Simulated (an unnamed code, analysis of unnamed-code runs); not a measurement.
**Preparing LaNbO4 (C2/c) as a host crystal**

Aim: the runs on the perfect crystal LaNbO4 (C2/c) that a defect calculation needs first.

Calculated with the unnamed code; plane-wave PAW DFT, LDA; relaxation of the host's cell and atoms, in the first sound run; inputs show where later runs differ.

**1. Starting point**

The structure is monoclinic, space group C2/c (No. 15). Conventional cell: a = 7.381 Å, b = 11.549 Å, c = 5.238 Å, α = 90.00°, β = 131.06°, γ = 90.00°. La has 8 O at 2.46 to 2.55 Å nearest. Nb has 4 O at 1.87 to 1.94 Å nearest. O has 2 Nb at 1.94 to 2.54 Å and 2 La at 2.49 to 2.55 Å nearest. Nearest to O lie 1 Nb at 1.87 Å and 2 La at 2.46 to 2.52 Å. Farther neighbours and most contacts between anions are not listed.

**2. Host cell relaxation**

Lattice and positions are set free, within the symmetry that the program keeps.

Contents of cell/input.yaml:

```yaml
crystal:
  lattice:
    - [3.6903076, -5.7743674, 0.0]
    - [3.6903076, 5.7743674, 0.0]
    - [-3.4407208, 0.0, 3.9500906]
  atoms:
    - { symbol: La, position: [0.6294335, 0.3705665, 0.75] }
    - { symbol: La, position: [0.3705665, 0.6294335, 0.25] }
    - { symbol: Nb, position: [0.10453153, 0.89546847, 0.75] }
    - { symbol: Nb, position: [0.89546847, 0.10453153, 0.25] }
    - { symbol: O, position: [0.79365051, 0.7290684, 0.31249449] }
    - { symbol: O, position: [0.2709316, 0.20634949, 0.18750551] }
    - { symbol: O, position: [0.20634949, 0.2709316, 0.68750551] }
    - { symbol: O, position: [0.7290684, 0.79365051, 0.81249449] }
    - { symbol: O, position: [0.05493291, 0.64330766, 0.83925586] }
    - { symbol: O, position: [0.35669234, 0.94506709, 0.66074414] }
    - { symbol: O, position: [0.94506709, 0.35669234, 0.16074414] }
    - { symbol: O, position: [0.64330766, 0.05493291, 0.33925586] }
basis:
  ecutwfc: 420
  xc_grid: 2
hamiltonian:
  xc: lda
kpoints:
  mp_grid: { grid: [6, 6, 7] }
scf:
  occupations: { method: fixed }
  max_iter: 100
relax:
  f_tol: 0.005
  max_steps: 60
  cell: {}
output:
  forces: true
  stress: true
checkpoint:
  write: "../cell.run"
  compress: false
  write_wavefunctions: false
  write_every: 100000
```

Command:

```console
> dft run input.yaml --threads 12 --pin off --max-ram 56524MiB --backend cuda --events-out ev --progress --plain --runs-dir out --max-vram 78GiB
```

Numbers of over 12 decimals in the logs are rounded to 6 here.

What it wrote:

```text
Engine: dft, aarch64-unknown-linux-gnu
[...]
Pseudopotential: La, paw, valence charge 11, recommended cutoff 420 eV (normal), La.paw
Pseudopotential: Nb, paw, valence charge 13, recommended cutoff 420 eV (normal), Nb.paw
Pseudopotential: O, paw, valence charge 6, recommended cutoff 420 eV (normal), O.paw
Functional definition: SPW92
[...]
Crystal: 12 atoms, lattice volume = 168.346 Å³
Basis set: ecut = 420 eV, 3307 PW (Γ), exchange–correlation on 96×96×72 points (8 copies of the dense FFT grid, shifted against one another)
Bands: 60, of which v1, the nominal top of the filled ones, is band 48 counted from 1 (47 counted from 0)
[...]
Space group: C2/c (ITA 15), of the structure as read, at distance tolerance 5.5e-5 Å
k-points: 76 of 252
[...]
Functional: x = slater, c = lda
[...]
Crystal: 12 atoms, lattice volume = 149.909 Å³
Basis set: ecut = 420 eV, 2903 PW (Γ), exchange–correlation on 96×96×72 points (8 copies of the dense FFT grid, shifted against one another)
[...]
automatic band count: iteration 1 solves 56 bands in place of 60: the levels show a gap, and the empty bands left out lie too high to hold charge; the band table lists the bands solved (type scf.n_ext [...]
[...]
SCF 8 converged in 6 iterations: F = -25498.045157 eV  dr2 = 4.82e-9
[...]
SCF 10 converged in 8 iterations: F = -25498.010545 eV  dr2 = 8.09e-12
[...]
SCF 14 converged in 5 iterations: F = -25498.013367 eV  dr2 = 1.21e-9
[...]
SCF converged after 6 iterations
[...]
--- Forces (eV/Å), atoms counted from 1 ---
[...]
--- Stress (GPa, compression-positive) ---
       -0.019266       0.000000       0.008540
        0.000000      -0.024599       0.000000
        0.008540       0.000000      -0.004154
  P = ⅓ Tr σ = -0.0160 GPa (-0.160 kbar)
--- Band table (eV; the first three rows and the last of 76) ---
[...]
--- Relaxed structure (13 steps of the walk, 12 accepted, 2 SCFs on fresh bases) ---
[...]
```

Elapsed: 14 s, on 1 × NVIDIA GB200 with 12 threads of Arm Neoverse V2, shared host; peak memory 1.1 GiB.

Step by step:

```csv
step,energy less that of the first step (eV),largest force component (eV/Å),pressure (GPa),volume (Å³)
1,0.0000,0.5338,-9.72,168.35
2,-0.0198,0.4628,10.36,149.91
3,-0.3191,0.0837,-1.30,160.33
4,-0.3379,0.0625,0.44,158.79
5,-0.3469,0.0561,0.50,158.58
6,-0.3546,0.0615,0.11,158.35
7,-0.3556,0.0397,0.01,158.57
8,-0.3556,0.0159,-0.02,158.60
9,-0.3557,0.0049,0.00,158.57
10,-0.3209,0.0049,-0.39,158.57
11,-0.3239,0.0283,0.10,158.08
12,-0.3239,0.0100,0.03,158.11
13,-0.3237,0.0066,-0.01,158.15
14,-0.3238,0.0005,0.00,158.14
15,-0.3216,0.0005,-0.02,158.14
```

The log counts 2 steps on a newly chosen plane-wave basis, not all of them marked here; energy and pressure can jump at such steps. Relaxation step 2 was tried and not accepted.

```csv
cell as run,before,after,change
a (Å),6.853,6.674,-2.6 %
b (Å),6.853,6.674,-2.6 %
c (Å),5.238,5.101,-2.6 %
α (°),110.71,110.05,-0.6 %
β (°),110.71,110.05,-0.6 %
γ (°),114.84,115.14,+0.3 %
volume (Å³/atom),14.03,13.18,-6.1 %
```

The atoms that moved most (Å, as changes of fractional coordinates times the final cell):

| atom | dx | dy | dz | length |
| --- | --- | --- | --- | --- |
| O8 | 0.082 | -0.020 | -0.040 | 0.094 |
| O7 | -0.082 | -0.020 | 0.040 | 0.094 |
| O6 | -0.082 | 0.020 | 0.040 | 0.094 |
| O5 | 0.082 | 0.020 | -0.040 | 0.094 |
| Nb4 | 0.000 | -0.072 | 0.000 | 0.072 |
| Nb3 | 0.000 | 0.072 | 0.000 | 0.072 |
| La2 | 0.000 | 0.023 | 0.000 | 0.023 |
| La1 | 0.000 | -0.023 | 0.000 | 0.023 |

This step gave:

| Quantity | Value |
| --- | --- |
| pressure | -0.01601 GPa |

The relaxation ends with a largest force component of 5.2e-4 eV/Å and a pressure of -0.02 GPa.

**3. Dielectric tensors of the host**

The response to a uniform electric field gives the electronic dielectric tensor.

This step: plane-wave PAW DFPT, PBEsol; dielectric tensors, Born charges and zone-centre modes of the host (unnamed code).

Contents of eps/input.yaml:

```yaml
crystal:
  lattice:
    - [3.5788291856, -5.633377549, 0.0346455447]
    - [3.5788291856, 5.633377549, 0.0346455447]
    - [-3.2996975586, 0.0, 3.8901080554]
  atoms:
    - { symbol: La, position: [0.6314510463, 0.3685489537, 0.75] }
    - { symbol: La, position: [0.3685489537, 0.6314510463, 0.25] }
    - { symbol: Nb, position: [0.098127479, 0.901872521, 0.75] }
    - { symbol: Nb, position: [0.901872521, 0.098127479, 0.25] }
    - { symbol: O, position: [0.7984659048, 0.7375092198, 0.3019889169] }
    - { symbol: O, position: [0.2624907802, 0.2015340952, 0.1980110831] }
    - { symbol: O, position: [0.2015340952, 0.2624907802, 0.6980110831] }
    - { symbol: O, position: [0.7375092198, 0.7984659048, 0.8019889169] }
    - { symbol: O, position: [0.0562577847, 0.6451409401, 0.8380138159] }
    - { symbol: O, position: [0.3548590599, 0.9437422153, 0.6619861841] }
    - { symbol: O, position: [0.9437422153, 0.3548590599, 0.1619861841] }
    - { symbol: O, position: [0.6451409401, 0.0562577847, 0.3380138159] }
basis:
  ecutwfc: 420
hamiltonian:
  xc: pbesol
kpoints:
  mp_grid: { grid: [5, 5, 6] }
scf:
  occupations: { method: fixed }
  max_iter: 100
phonons:
  method: dfpt
  dielectric: true
  rigid_motions: translations
```

What it wrote:

```text
[...]
Crystal: 12 atoms, lattice volume = 158.144 Å³
Basis set: ecut = 420 eV, 3079 PW (Γ), exchange–correlation on 90×90×72 points (8 copies of the dense FFT grid, shifted against one another)
Bands: 60, of which v1, the nominal top of the filled ones, is band 48 counted from 1 (47 counted from 0)
[...]
k-points: 76 of 150 (irreducible under 1 space group operation, time reversal used)
[...]
SCF iter   1: F=—  HF=-25818.232762 eV  |F-HF|=—  |Δ(HF+E_count)|=         —  Δρ=1.68e-2  dr2=3.78e-1  ethr=1.77e-3  ⟨swp⟩=4.2  Hψ=15294  notcnv=0  defer=731
[...]
SCF iter   2: F=—  HF=-25818.155741 eV  |F-HF|=—  |Δ(HF+E_count)|=   7.70e-2  Δρ=5.00e-3  dr2=3.50e-2  ethr=3.93e-4  ⟨swp⟩=2.2  Hψ=8324  notcnv=0  defer=747
[...]
SCF iter   9: F=—  HF=-25818.150406 eV  |F-HF|=—  |Δ(HF+E_count)|=   3.54e-8  Δρ=6.31e-7  dr2=8.59e-10  ethr=2.01e-11  ⟨swp⟩=2.0  Hψ=6872  notcnv=0  defer=664
SCF iter  10: F=-25818.150406 eV  HF=-25818.150406 eV  |F-HF|=2.91e-11  |Δ(HF+E_count)|=   1.12e-9  Δρ=1.65e-7  dr2=7.92e-11  ethr=1.00e-12  ⟨swp⟩=18.8  Hψ=36674  notcnv=0
SCF 1 converged in 10 iterations: F = -25818.150406 eV  dr2 = 7.92e-11
[...]
SCF converged after 10 iterations
[...]
```

It took 27 s on 1 × NVIDIA GB200 with 12 threads; peak memory 4.1 GiB.

In the SCF lines HF is the Harris–Foulkes energy and dr2 the Hartree energy of the density residual, in eV; the loop may stop once dr2 is under the threshold and the program's other checks hold. Hψ counts applications of the Hamiltonian.

Electronic dielectric tensor:

```
 5.20  0.00 -0.27
 0.00  4.83  0.00
-0.27  0.00  5.00
```

Static dielectric tensor:

```
26.35  0.00 -8.57
 0.00 15.07  0.00
-8.57  0.00 22.95
```

The principal values of the electronic dielectric tensor are 4.81, 4.83 and 5.38. The principal values of the static dielectric tensor are 15.07, 15.92 and 33.38.

**4. Primitive cell on a dense mesh**

A dense mesh gives the host's converged energy, against which the supercell's sampling is tested.

This step: plane-wave PAW DFT, LDA; single point of the host's primitive cell on a dense mesh (unnamed code).

dense/input.yaml, as its differences from eps/input.yaml of step 3:

```diff
@@ -20,12 +20,9 @@
   ecutwfc: 420
+  xc_grid: 2
 hamiltonian:
-  xc: pbesol
+  xc: lda
 kpoints:
-  mp_grid: { grid: [5, 5, 6] }
+  mp_grid: { grid: [6, 6, 7] }
 scf:
-  occupations: { method: fixed }
-  max_iter: 100
-phonons:
-  method: dfpt
-  dielectric: true
-  rigid_motions: translations
+  occupations: { method: fermi_dirac, width: 0.01 }
+  max_iter: 80
```

What it wrote:

```text
[...]
Crystal: 12 atoms, lattice volume = 158.144 Å³
Basis set: ecut = 420 eV, 3079 PW (Γ), exchange–correlation on 90×90×72 points (8 copies of the dense FFT grid, shifted against one another)
Bands: 60, of which v1, the nominal top of the filled ones, is band 48 counted from 1 (47 counted from 0)
[...]
k-points: 76 of 252
[...]
SCF iter   2: F=—  HF=-25498.021035 eV  |F-HF|=—  |Δ(HF+E_count)|=   9.29e-2  Δρ=6.42e-3  dr2=4.39e-2  ethr=4.75e-4  ⟨swp⟩=2.9  Hψ=8738  notcnv=0  defer=486
[...]
SCF iter   7: F=—  HF=-25498.011243 eV  |F-HF|=—  |Δ(HF+E_count)|=   2.42e-6  Δρ=1.51e-5  dr2=5.02e-7  ethr=1.33e-8  ⟨swp⟩=2.5  Hψ=7049  notcnv=0  defer=182
SCF iter   8: F=-25498.011244 eV  HF=-25498.011243 eV  |F-HF|=8.56e-9  |Δ(HF+E_count)|=   1.73e-7  Δρ=3.03e-6  dr2=2.06e-8  ethr=1.65e-10  ⟨swp⟩=3.0  Hψ=8490  notcnv=0
SCF 1 converged in 8 iterations: F = -25498.011244 eV  dr2 = 2.06e-8
[...]
SCF converged after 8 iterations
Free energy (F): -25498.011244 eV
[...]
Fermi energy:    11.151454 eV
[...]
```

Elapsed: 1.6 s, on 1 × NVIDIA GB200 with 12 threads; peak memory 1.1 GiB.

**5. Self-consistent run**

This step: plane-wave PAW DFT, LDA; single point of the defect-free supercell, a test of its k-points (unnamed code).

System of this step: LaNbO4 (C2/c). The cell holds 192 atoms: 32 La, 32 Nb and 128 O. Cell: a = 13.348 Å, b = 13.348 Å, c = 20.404 Å, α = 110.1°, β = 110.1°, γ = 115.1°.

Contents of pristine.sampling/input.yaml:

```yaml
crystal:
  lattice:
    - [7.1576583711, -11.266755098, 0.0692910894]
    - [7.1576583711, 11.266755098, 0.0692910894]
    - [-13.1987902342, 0.0, 15.5604322216]
  atoms:
    - { symbol: La, position: [0.3157255232, 0.1842744768, 0.1875] }
    - { symbol: La, position: [0.1842744768, 0.3157255232, 0.0625] }
    - { symbol: Nb, position: [0.0490637395, 0.4509362605, 0.1875] }
    - { symbol: Nb, position: [0.4509362605, 0.0490637395, 0.0625] }
    - { symbol: O, position: [0.3992329524, 0.3687546099, 0.0754972292] }
    - { symbol: O, position: [0.1312453901, 0.1007670476, 0.0495027708] }
    - { symbol: O, position: [0.1007670476, 0.1312453901, 0.1745027708] }
    - { symbol: O, position: [0.3687546099, 0.3992329524, 0.2004972292] }
    - { symbol: O, position: [0.0281288924, 0.32257047, 0.209503454] }
    - { symbol: O, position: [0.17742953, 0.4718711076, 0.165496546] }
    - { symbol: O, position: [0.4718711076, 0.17742953, 0.040496546] }
    - { symbol: O, position: [0.32257047, 0.0281288924, 0.084503454] }
    - { symbol: La, position: [0.3157255232, 0.1842744768, 0.4375] }
    - { symbol: La, position: [0.1842744768, 0.3157255232, 0.3125] }
    - { symbol: Nb, position: [0.0490637395, 0.4509362605, 0.4375] }
    - { symbol: Nb, position: [0.4509362605, 0.0490637395, 0.3125] }
    - { symbol: O, position: [0.3992329524, 0.3687546099, 0.3254972292] }
    - { symbol: O, position: [0.1312453901, 0.1007670476, 0.2995027708] }
    - { symbol: O, position: [0.1007670476, 0.1312453901, 0.4245027708] }
    - { symbol: O, position: [0.3687546099, 0.3992329524, 0.4504972292] }
    - { symbol: O, position: [0.0281288924, 0.32257047, 0.459503454] }
    - { symbol: O, position: [0.17742953, 0.4718711076, 0.415496546] }
    - { symbol: O, position: [0.4718711076, 0.17742953, 0.290496546] }
    - { symbol: O, position: [0.32257047, 0.0281288924, 0.334503454] }
    - { symbol: La, position: [0.3157255232, 0.1842744768, 0.6875] }
    - { symbol: La, position: [0.1842744768, 0.3157255232, 0.5625] }
    - { symbol: Nb, position: [0.0490637395, 0.4509362605, 0.6875] }
    - { symbol: Nb, position: [0.4509362605, 0.0490637395, 0.5625] }
    - { symbol: O, position: [0.3992329524, 0.3687546099, 0.5754972292] }
    - { symbol: O, position: [0.1312453901, 0.1007670476, 0.5495027708] }
[... 156 atom lines left out ...]
    - { symbol: O, position: [0.6007670476, 0.6312453901, 0.9245027708] }
    - { symbol: O, position: [0.8687546099, 0.8992329524, 0.9504972292] }
    - { symbol: O, position: [0.5281288924, 0.8225704701, 0.959503454] }
    - { symbol: O, position: [0.6774295299, 0.9718711076, 0.915496546] }
    - { symbol: O, position: [0.9718711076, 0.6774295299, 0.790496546] }
    - { symbol: O, position: [0.8225704701, 0.5281288924, 0.834503454] }
basis:
  ecutwfc: 420
  xc_grid: 2
hamiltonian:
  xc: lda
kpoints:
  mp_grid: { grid: [1, 1, 1] }
scf:
  occupations: { method: fermi_dirac, width: 0.01 }
  max_iter: 80
```

What it wrote:

```text
[...]
Crystal: 192 atoms, lattice volume = 2530.306 Å³
Basis set: ecut = 420 eV, 49379 PW (Γ), exchange–correlation on 180×180×288 points (8 copies of the dense FFT grid, shifted against one another)
Bands: 960, of which v1, the nominal top of the filled ones, is band 768 counted from 1 (767 counted from 0)
[...]
k-points: 1
[...]
SCF iter   2: F=—  HF=-407968.205252 eV  |F-HF|=—  |Δ(HF+E_count)|=    1.48e0  Δρ=6.31e-3  dr2=6.90e-1  ethr=4.66e-4  ⟨swp⟩=2.0  Hψ=1718  notcnv=0  defer=186
[...]
SCF iter   7: F=—  HF=-407968.051240 eV  |F-HF|=—  |Δ(HF+E_count)|=   4.26e-3  Δρ=1.36e-5  dr2=6.72e-6  ethr=1.27e-8  ⟨swp⟩=2.0  Hψ=1489  notcnv=0  defer=116
SCF iter   8: F=-407968.051243 eV  HF=-407968.051243 eV  |F-HF|=5.88e-8  |Δ(HF+E_count)|=   2.59e-6  Δρ=3.04e-6  dr2=3.12e-7  ethr=6.51e-11  ⟨swp⟩=3.0  Hψ=1822  notcnv=0
SCF 1 converged in 8 iterations: F = -407968.051243 eV  dr2 = 3.12e-7
[...]
SCF converged after 8 iterations
Free energy (F): -407968.051243 eV
[...]
Fermi energy:    11.150366 eV
[...]
```

It took 2.6 s on 1 × NVIDIA GB200 with 12 threads; peak memory 1.6 GiB.

Numbers from this step:

```yaml
energy_over_dense_mesh: 6.70e-4 eV/atom
```

**6. Defect free supercell relaxed from its symmetric sites**

This cell, the one that will hold the defects, is built from the relaxed host. Its coarser k-points can move the atoms a little, so it is relaxed from the symmetric sites, as the reference for the test of stability.

This step: plane-wave PAW DFT, LDA; relaxation of the defect-free supercell from its symmetric sites (unnamed code).

pristine.symmetric/input.yaml, as its differences from pristine.sampling/input.yaml of step 5:

```diff
@@ -53 +53,12 @@
   max_iter: 80
+output:
+  forces: true
+relax:
+  f_tol: 0.01
+  max_steps: 60
+  escape_saddle: false
+checkpoint:
+  write: "../pristine.symmetric.run"
+  compress: false
+  write_wavefunctions: false
+  write_every: 100000
```

What it wrote:

```text
[...]
Crystal: 192 atoms, lattice volume = 2530.306 Å³
Basis set: ecut = 420 eV, 49379 PW (Γ), exchange–correlation on 180×180×288 points (8 copies of the dense FFT grid, shifted against one another)
Bands: 960, of which v1, the nominal top of the filled ones, is band 768 counted from 1 (767 counted from 0)
[...]
SCF 1 converged in 8 iterations: F = -407968.051243 eV  dr2 = 2.94e-7
[...]
relax step   1: F+E_penalty+E_count = -407968.05124315 eV  Δ(F+E_penalty+E_count) = +0.000e0 eV  max|allowed force component| = 1.490e-2 eV/Å  Δτ_max = 0.0000 Å  (8 SCF iters, dr2 threshold 2.50e-6 eV [...]
[...]
SCF iter   1: F=—  HF=-407968.047472 eV  |F-HF|=—  |Δ(HF+E_count)|=         —  Δρ=1.83e-4  dr2=3.36e-4  ethr=2.22e-8  ⟨swp⟩=2.0  Hψ=2626  notcnv=0  defer=186
[...]
SCF iter   2: F=—  HF=-407968.047399 eV  |F-HF|=—  |Δ(HF+E_count)|=   7.27e-5  Δρ=9.60e-5  dr2=1.01e-4  ethr=2.18e-8  ⟨swp⟩=1.0  Hψ=774  notcnv=0  defer=186
[...]
SCF 2 converged in 5 iterations: F = -407968.051555 eV  dr2 = 9.86e-8
relax step   2: F+E_penalty+E_count = -407968.05155528 eV  Δ(F+E_penalty+E_count) = -3.121e-4 eV  max|allowed force component| = 6.003e-3 eV/Å  Δτ_max = 0.0012 Å  (5 SCF iters, accepted)
SCF converged after 5 iterations
[...]
```

The job ended after 3.6 s (1 × NVIDIA GB200 with 12 threads; peak memory 1.7 GiB).

Hardly anything moved in the relaxation; the energy changed by under 0.2 meV an atom.

**7. Defect free supercell relaxed from displaced atoms**

This step: plane-wave PAW DFT, LDA; relaxation of the defect-free supercell from random displacements, a test of the host's stability (unnamed code).

pristine.rattled/input.yaml, as its differences from pristine.symmetric/input.yaml of step 6:

```diff
@@ -57,6 +57,6 @@
   f_tol: 0.01
-  max_steps: 60
-  escape_saddle: false
+  max_steps: 120
+  random_displacement: { amplitude: 0.08, seed: 57 }
 checkpoint:
-  write: "../pristine.symmetric.run"
+  write: "../pristine.rattled.run"
   compress: false
```

What it wrote:

```text
[...]
Crystal: 192 atoms, lattice volume = 2530.306 Å³
Basis set: ecut = 420 eV, 49379 PW (Γ), exchange–correlation on 180×180×288 points (8 copies of the dense FFT grid, shifted against one another)
Bands: 960, of which v1, the nominal top of the filled ones, is band 768 counted from 1 (767 counted from 0)
[...]
k-points: 1
[...]
relax step   1: F+E_penalty+E_count = -407957.50921061 eV  Δ(F+E_penalty+E_count) = +0.000e0 eV  max|allowed force component| = 4.347e0 eV/Å  Δτ_max = 0.0000 Å  (10 SCF iters, dr2 threshold 2.50e-6 eV [...]
[...]
SCF iter   2: F=—  HF=-407965.421414 eV  |F-HF|=—  |Δ(HF+E_count)|=    1.44e0  Δρ=8.13e-3  dr2=1.30e0  ethr=4.46e-4  ⟨swp⟩=5.0  Hψ=1208  notcnv=0  defer=181
[...]
SCF iter   7: F=-407965.015364 eV  HF=-407965.015406 eV  |F-HF|=4.13e-5  |Δ(HF+E_count)|=   3.42e-5  Δρ=5.24e-5  dr2=7.43e-5  ethr=6.51e-9  ⟨swp⟩=3.0  Hψ=3049  notcnv=0
SCF 2 converged in 7 iterations: F = -407965.015364 eV  dr2 = 7.43e-5
[...]
SCF 5 converged in 7 iterations: F = -407968.051926 eV  dr2 = 1.06e-8
[...]
relax step   5: F+E_penalty+E_count = -407968.05192600 eV  Δ(F+E_penalty+E_count) = -8.964e-4 eV  max|allowed force component| = 5.831e-3 eV/Å  Δτ_max = 0.0036 Å  (7 SCF iters, accepted)
SCF converged after 7 iterations
[...]
```

Elapsed: 7.4 s, on 1 × NVIDIA GB200 with 12 threads; peak memory 1.6 GiB.

Relaxation path:

| step | energy less that of the first step (eV) | largest force component (eV/Å) |
| --- | --- | --- |
| 1 | 0.0000 | 4.3468 |
| 2 | -7.5062 | 1.9293 |
| 3 | -10.4684 | 0.2784 |
| 4 | -10.5418 | 0.0219 |
| 5 | -10.5427 | 0.0058 |

The relaxation ends 55 meV an atom lower than the displaced start, with a largest force component of 0.0058 eV/Å.

**8. What came out**

```yaml
primitive_cell_vectors_lengths: 6.674, 6.674, 5.101 Å
electronic_dielectric_constant: principal values (4.81, 4.83, 5.38)
static_dielectric_constant: principal values (15.07, 15.92, 33.38)
gap_on_the_k_mesh_of_the_response_run_pbesol: 3.61 eV
supercell_relaxed_in_its_symmetry_less_the_displaced_and_relaxed_one: 0.000 eV
energy_an_atom_at_the_zone_centre_alone_less_that_on_the_dense_mesh: 0.001 eV
```

In words: Step 7: The energy fell by 10.543 eV from the randomly displaced start; the atoms end within 0.005 Å of the sites as typed, once the mean shift is taken out. The displaced cell ends within 0.01 eV of the symmetric one relaxed in its symmetry, so no lower structure shows in this supercell. The k-mesh can miss the band edges, so this gap is an upper bound at this level. All at zero temperature.

[Logs are printed without paths, hosts, clocks, repeated set-up lines and the standing remarks that a program may print on its own settings, such as how far it seeks lower states.]

[Hosts, paths, dates, database ids (printed as entryN), source tags and the programs' standing remarks are cut or masked in the printed files.]

[Runs of the host that timed out are not shown.]

[For some hosts the program warned that the k-mesh of the response run may be too coarse for force constants and the static dielectric constant; such warnings are not always shown.]
